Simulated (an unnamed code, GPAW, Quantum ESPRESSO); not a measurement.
# Simulated XPS, UPS and emission spectra of AuCu3, part 4 of 8

Wanted: projected DOS of AuCu3, weighted into photoemission and X-ray emission spectra, at several levels of theory.

unnamed code, Quantum ESPRESSO 7.5 and GPAW 26.7.0; DFT, PBE, plane-wave PAW, default files, scalar-relativistic (the session's first sound run).

So far. Step 4 (With PBEsol): Of the bands kept, 3 cross the Fermi level on this path. Step 5 (Quantum ESPRESSO: self-consistent run): The run ends at a pressure of 4.82 GPa.

## 6. Quantum ESPRESSO: denser mesh

Level of this step: DFT, PBE, plane waves, ultrasoft GBRV pseudopotentials, scalar-relativistic (Quantum ESPRESSO).

The levels for the density of states are solved on the fixed potential, without another SCF cycle.

The input, nscf.in:

```
&control
  calculation = 'nscf'
  prefix = 'pes'
  outdir = './tmp'
  pseudo_dir = './pp'
  verbosity = 'high'
/
&system
  ibrav = 0
  nat = 4
  ntyp = 2
  ecutwfc = 40.0
  ecutrho = 200.0
  occupations = 'smearing'
  nbnd = 46
  smearing = 'fd'
  degauss = 0.00367
/
&electrons
  conv_thr = 4e-09
  mixing_beta = 0.5
  electron_maxstep = 120
  diago_full_acc = .true.
/
ATOMIC_SPECIES
Au 196.9666 au_pbe_v1.uspp.F.UPF
Cu 63.5460 cu_pbe_v1.2.uspp.F.UPF
CELL_PARAMETERS angstrom
 3.740000000 0.000000000 0.000000000
 0.000000000 3.740000000 0.000000000
 0.000000000 0.000000000 3.740000000
ATOMIC_POSITIONS crystal
Au 0.000000000 0.000000000 0.000000000
Cu 0.500000000 0.500000000 0.000000000
Cu 0.500000000 0.000000000 0.500000000
Cu 0.000000000 0.500000000 0.500000000
K_POINTS automatic
14 14 14 0 0 0
```

Started as:

```console
OMP_NUM_THREADS=1 mpirun -n 4 pw.x -nk 4 -in nscf.in > nscf.out
```

The log of the run:

```text
[banner, memory and clock lines left out]
Program PWSCF v.7.5 starts

          URL

     Atomic positions and unit cell read from directory:
     ./tmp/pes.save/

     Message from routine setup:
     using ibrav=0 with symmetry is DISCOURAGED, use correct ibrav instead

     G-vector sticks info

     bravais-lattice index     =            0
     lattice parameter (alat)  =       7.0676  a.u.
     unit-cell volume          =     353.0298 (a.u.)^3
     number of atoms/cell      =            4
     number of atomic types    =            2
     number of electrons       =        68.00
     number of Kohn-Sham states=           46
     kinetic-energy cutoff     =      40.0000  Ry
     charge density cutoff     =     200.0000  Ry
     Exchange-correlation= SLA  PW   PBE  PBE
                           (   1   4   3   4   0   0   0)

     celldm(1)=   7.067576  celldm(2)=   0.000000  celldm(3)=   0.000000
     celldm(4)=   0.000000  celldm(5)=   0.000000  celldm(6)=   0.000000

     crystal axes: (cart. coord. in units of alat)
               a(1) = (   1.000000   0.000000   0.000000 )
               a(2) = (   0.000000   1.000000   0.000000 )
               a(3) = (   0.000000   0.000000   1.000000 )

     reciprocal axes: (cart. coord. in units 2 pi/alat)
               b(1) = (  1.000000  0.000000  0.000000 )
               b(2) = (  0.000000  1.000000  0.000000 )
               b(3) = (  0.000000  0.000000  1.000000 )

     PseudoPot. # 1 for Au read from file:
     ./pp/au_pbe_v1.uspp.F.UPF
     Pseudo is Ultrasoft + core correction, Zval = 11.0
     Generated by new atomic code, or converted to UPF format
     Using radial grid of  985 points,  7 beta functions with:
                l(1) =   0
                l(2) =   0
                l(3) =   1
                l(4) =   1
                l(5) =   2
                l(6) =   2
                l(7) =   3
     Q(r) pseudized with  6 coefficients,  rinner =    1.900   1.900   1.900
                                                       1.900   1.900   1.900
                                                       1.900

     PseudoPot. # 2 for Cu read from file:
     ./pp/cu_pbe_v1.2.uspp.F.UPF
     Pseudo is Ultrasoft + core correction, Zval = 19.0
     Generated by new atomic code, or converted to UPF format
     Using radial grid of  867 points,  6 beta functions with:
                l(1) =   0
                l(2) =   0
                l(3) =   1
                l(4) =   1
                l(5) =   2
                l(6) =   2
     Q(r) pseudized with  8 coefficients,  rinner =    1.150   1.150   1.150
                                                       1.150   1.150

     atomic species   valence    mass     pseudopotential
     Au               11.00   196.96660     Au( 1.00)
     Cu               19.00    63.54600     Cu( 1.00)

     48 Sym. Ops., with inversion, found

                                    s                        frac. trans.

      isym =  1     identity

 cryst.   s( 1) = (     1          0          0      )
                  (     0          1          0      )
                  (     0          0          1      )

 cart.    s( 1) = (  1.0000000  0.0000000  0.0000000 )
                  (  0.0000000  1.0000000  0.0000000 )
                  (  0.0000000  0.0000000  1.0000000 )

      isym =  2     180 deg rotation - cart. axis [0,0,1]

 cryst.   s( 2) = (    -1          0          0      )
                  (     0         -1          0      )
                  (     0          0          1      )

 cart.    s( 2) = ( -1.0000000  0.0000000  0.0000000 )
                  (  0.0000000 -1.0000000  0.0000000 )
                  (  0.0000000  0.0000000  1.0000000 )

      isym =  3     180 deg rotation - cart. axis [0,1,0]

 cryst.   s( 3) = (    -1          0          0      )
                  (     0          1          0      )
                  (     0          0         -1      )

 cart.    s( 3) = ( -1.0000000  0.0000000  0.0000000 )
                  (  0.0000000  1.0000000  0.0000000 )
                  (  0.0000000  0.0000000 -1.0000000 )

      isym =  4     180 deg rotation - cart. axis [1,0,0]

 cryst.   s( 4) = (     1          0          0      )
                  (     0         -1          0      )
                  (     0          0         -1      )

 cart.    s( 4) = (  1.0000000  0.0000000  0.0000000 )
                  (  0.0000000 -1.0000000  0.0000000 )
                  (  0.0000000  0.0000000 -1.0000000 )

      isym =  5     180 deg rotation - cart. axis [1,1,0]

 cryst.   s( 5) = (     0          1          0      )
[...]
cart.    s( 5) = (  0.0000000  1.0000000  0.0000000 )
[...]
isym =  6     180 deg rotation - cart. axis [1,-1,0]

 cryst.   s( 6) = (     0         -1          0      )
[...]
cart.    s( 6) = (  0.0000000 -1.0000000  0.0000000 )
[...]
isym =  7      90 deg rotation - cart. axis [0,0,-1]

 cryst.   s( 7) = (     0         -1          0      )
[...]
cart.    s( 7) = (  0.0000000  1.0000000  0.0000000 )
[...]
isym =  8      90 deg rotation - cart. axis [0,0,1]

 cryst.   s( 8) = (     0          1          0      )
[...]
cart.    s( 8) = (  0.0000000 -1.0000000  0.0000000 )
[...]
isym =  9     180 deg rotation - cart. axis [1,0,1]

 cryst.   s( 9) = (     0          0          1      )
[...]
cart.    s( 9) = (  0.0000000  0.0000000  1.0000000 )
[...]
isym = 10     180 deg rotation - cart. axis [-1,0,1]

 cryst.   s(10) = (     0          0         -1      )
[...]
cart.    s(10) = (  0.0000000  0.0000000 -1.0000000 )
[...]
isym = 11      90 deg rotation - cart. axis [0,1,0]

 cryst.   s(11) = (     0          0         -1      )
[...]
cart.    s(11) = (  0.0000000  0.0000000  1.0000000 )
[...]
isym = 12      90 deg rotation - cart. axis [0,-1,0]

 cryst.   s(12) = (     0          0          1      )
[...]
cart.    s(12) = (  0.0000000  0.0000000 -1.0000000 )
[...]
isym = 13     180 deg rotation - cart. axis [0,1,1]

 cryst.   s(13) = (    -1          0          0      )
[...]
cart.    s(13) = ( -1.0000000  0.0000000  0.0000000 )
[...]
isym = 14     180 deg rotation - cart. axis [0,1,-1]

 cryst.   s(14) = (    -1          0          0      )
[...]
cart.    s(14) = ( -1.0000000  0.0000000  0.0000000 )
[...]
Computing kpt #:    29  of    30 on this pool

     Computing kpt #:    30  of    30 on this pool

     ethr =  5.88E-12,  avg # of iterations = 56.2

     End of band structure calculation

          k = 0.0000 0.0000 0.0000 (  1503 PWs)   bands (ev):

   -96.3002 -96.2918 -96.2918 -53.7186 -53.7186 -53.7186 -53.6924 -53.6924
   -53.6924 -53.6683 -53.6683 -53.6683   6.3673   9.6379   9.6379  10.4800
    10.4800  10.4800  11.5095  12.9765  12.9765  12.9765  13.8398  13.8398
    14.4432  14.4843  14.4843  14.6052  14.6052  14.6052  14.7370  14.7370
    14.7370  17.3204  17.3204  17.3204  22.1779  23.6674  23.6674  27.1245
    27.1245  27.1245  29.0380  29.0380  29.0380  34.1285

     occupation numbers
     1.0000   1.0000   1.0000   1.0000   1.0000   1.0000   1.0000   1.0000
     1.0000   1.0000   1.0000   1.0000   1.0000   1.0000   1.0000   1.0000
     1.0000   1.0000   1.0000   1.0000   1.0000   1.0000   1.0000   1.0000
     1.0000   1.0000   1.0000   1.0000   1.0000   1.0000   1.0000   1.0000
     1.0000   0.0000   0.0000   0.0000   0.0000   0.0000   0.0000   0.0000
     0.0000   0.0000   0.0000   0.0000   0.0000   0.0000

          k = 0.0000 0.0000 0.0714 (  1499 PWs)   bands (ev):

   -96.3001 -96.2919 -96.2918 -53.7183 -53.7183 -53.7180 -53.6925 -53.6925
   -53.6924 -53.6690 -53.6686 -53.6686   6.4293   9.6615   9.6684  10.4928
    10.4951  10.4951  11.5248  12.9596  12.9887  12.9887  13.8183  13.8473
    14.4261  14.4575  14.4692  14.5175  14.5175  14.6053  14.6522  14.6522
    14.7369  16.9453  17.5234  17.5234  22.3636  23.6456  23.9741  27.0167
    27.0918  27.0918  28.6812  28.8941  28.8941  34.0212

     occupation numbers
     1.0000   1.0000   1.0000   1.0000   1.0000   1.0000   1.0000   1.0000
[...]
0.0000   0.0000   0.0000   0.0000   0.0000   0.0000

          k = 0.0000 0.0000 0.1429 (  1478 PWs)   bands (ev):

[...]
26.8375  26.8375  27.8676  28.7541  28.7541  33.7780

     occupation numbers
[...]
0.0000   0.0000   0.0000   0.0000   0.0000   0.0000

          k = 0.0000 0.0000 0.2143 (  1494 PWs)   bands (ev):

[...]
26.1865  26.4253  27.0907  28.9949  28.9949  33.5057

     occupation numbers
[...]
0.0000   0.0000   0.0000   0.0000   0.0000   0.0000

          k = 0.0000 0.0000 0.2857 (  1502 PWs)   bands (ev):

[...]
25.8546  26.1357  28.1860  29.5681  29.5681  33.2632

     occupation numbers
[...]
0.0000   0.0000   0.0000   0.0000   0.0000   0.0000

          k = 0.0000 0.0000 0.3571 (  1518 PWs)   bands (ev):

[...]
25.0885  25.9210  29.9271  30.3560  30.3560  33.0779

     occupation numbers
[...]
0.0000   0.0000   0.0000   0.0000   0.0000   0.0000

          k = 0.0000 0.0000 0.4286 (  1502 PWs)   bands (ev):

[...]
24.4370  25.7931  31.2962  31.2962  31.6059  32.9629

     occupation numbers
[...]
0.0000   0.0000   0.0000   0.0000   0.0000   0.0000

          k = 0.0000 0.0000-0.5000 (  1510 PWs)   bands (ev):

[...]
23.9584  25.7510  32.2798  32.2798  32.4233  32.4233

     occupation numbers
[...]
0.0000   0.0000   0.0000   0.0000   0.0000   0.0000

          k = 0.0000 0.0714 0.0714 (  1498 PWs)   bands (ev):

[...]
occupation numbers
[...]
k = 0.0000 0.0714 0.1429 (  1490 PWs)   bands (ev):

[...]
occupation numbers
[...]
k = 0.0000 0.0714 0.2143 (  1487 PWs)   bands (ev):

[...]
occupation numbers
[...]
k = 0.0000 0.0714 0.2857 (  1496 PWs)   bands (ev):

[...]
occupation numbers
[...]
k = 0.0000 0.0714 0.3571 (  1503 PWs)   bands (ev):

[...]
occupation numbers
[...]
k = 0.0000 0.0714 0.4286 (  1497 PWs)   bands (ev):

[...]
occupation numbers
[...]
k = 0.0000 0.0714-0.5000 (  1504 PWs)   bands (ev):

[...]
occupation numbers
[...]
k = 0.0000 0.1429 0.1429 (  1496 PWs)   bands (ev):

[...]
occupation numbers
[...]
k = 0.0000 0.1429 0.2143 (  1495 PWs)   bands (ev):

[...]
k = 0.0000 0.1429 0.2857 (  1501 PWs)   bands (ev):

[...]
k = 0.0000 0.1429-0.5000 (  1504 PWs)   bands (ev):

[...]
k = 0.0000 0.2143-0.5000 (  1514 PWs)   bands (ev):

[...]
k = 0.0000 0.2857-0.5000 (  1514 PWs)   bands (ev):

[...]
k = 0.0000 0.3571-0.5000 (  1520 PWs)   bands (ev):

[...]
k = 0.0000 0.4286-0.5000 (  1508 PWs)   bands (ev):

[...]
k = 0.0000-0.5000-0.5000 (  1516 PWs)   bands (ev):

[...]
k = 0.0714 0.0714-0.5000 (  1502 PWs)   bands (ev):

[...]
k = 0.0714 0.1429-0.5000 (  1508 PWs)   bands (ev):

[...]
k = 0.0714 0.2143-0.5000 (  1512 PWs)   bands (ev):

[...]
k = 0.0714 0.2857-0.5000 (  1514 PWs)   bands (ev):

[...]
k = 0.0714 0.3571-0.5000 (  1520 PWs)   bands (ev):

[...]
k = 0.0714 0.4286-0.5000 (  1520 PWs)   bands (ev):

[...]
k = 0.0714-0.5000-0.5000 (  1516 PWs)   bands (ev):

[...]
k = 0.1429 0.1429 0.3571 (  1514 PWs)   bands (ev):

[...]
k = 0.1429 0.1429 0.4286 (  1507 PWs)   bands (ev):

[...]
occupation numbers
[...]
k = 0.1429 0.1429-0.5000 (  1510 PWs)   bands (ev):

[...]
occupation numbers
[...]
k = 0.1429 0.2143 0.2143 (  1503 PWs)   bands (ev):

[...]
occupation numbers
[...]
k = 0.1429 0.2143 0.2857 (  1507 PWs)   bands (ev):

[...]
occupation numbers
[...]
k = 0.1429 0.2143 0.3571 (  1510 PWs)   bands (ev):

[...]
27.3353  28.2988  28.7819  29.6717  30.7222  31.1870

     occupation numbers
[...]
0.0000   0.0000   0.0000   0.0000   0.0000   0.0000

          k = 0.1429 0.2143 0.4286 (  1509 PWs)   bands (ev):

[...]
27.5569  27.8344  28.2273  29.2861  31.6742  32.3226

     occupation numbers
[...]
0.0000   0.0000   0.0000   0.0000   0.0000   0.0000

          k = 0.1429 0.2143-0.5000 (  1514 PWs)   bands (ev):

[...]
27.2839  27.4993  28.2748  28.9409  32.1009  33.0966

     occupation numbers
[...]
0.0000   0.0000   0.0000   0.0000   0.0000   0.0000

          k = 0.1429 0.2857 0.2857 (  1514 PWs)   bands (ev):

[...]
28.5837  28.5948  28.9325  28.9482  30.3215  31.7211

     occupation numbers
[...]
1.0000   1.0000   1.0000   1.0000   1.0000   1.0000   1.0000   1.0000
     1.0000   1.0000   1.0000   1.0000   1.0000   1.0000   1.0000   1.0000
     1.0000   0.0696   0.0012   0.0000   0.0000   0.0000   0.0000   0.0000
     0.0000   0.0000   0.0000   0.0000   0.0000   0.0000

          k = 0.1429 0.2857 0.3571 (  1510 PWs)   bands (ev):

   -96.2969 -96.2939 -96.2929 -53.7178 -53.7093 -53.7045 -53.6988 -53.6942
   -53.6896 -53.6819 -53.6746 -53.6694   8.7807  10.0976  10.3951  10.7257
    10.9376  11.1541  11.8199  12.5740  12.7927  12.8437  13.0570  13.1411
    13.2516  13.4723  13.6616  13.7917  13.8651  14.2563  14.3696  14.4024
    14.4063  15.5772  16.9103  19.3705  20.4434  23.0377  24.5907  26.2010
```

Numbers from this step:

* Fermi energy: 16.15 eV

(Part 4 of 8 ends here.)

[Logs are printed without paths, hosts, clocks, repeated set-up lines and the standing remarks that a program may print on its own settings, such as how far it seeks lower states.]

[Hosts, paths, dates, database ids (printed as entryN), source tags and the programs' standing remarks are cut or masked in the printed files.]

[Maps of the electrostatic potential energy from the unnamed code leave out the sawtooth potential of an applied field or a dipole correction, so their vacuum need not be flat; work functions include it.]

[Peak lists hold at most the 14 tallest peaks of each spectrum; further lines can be left out.]
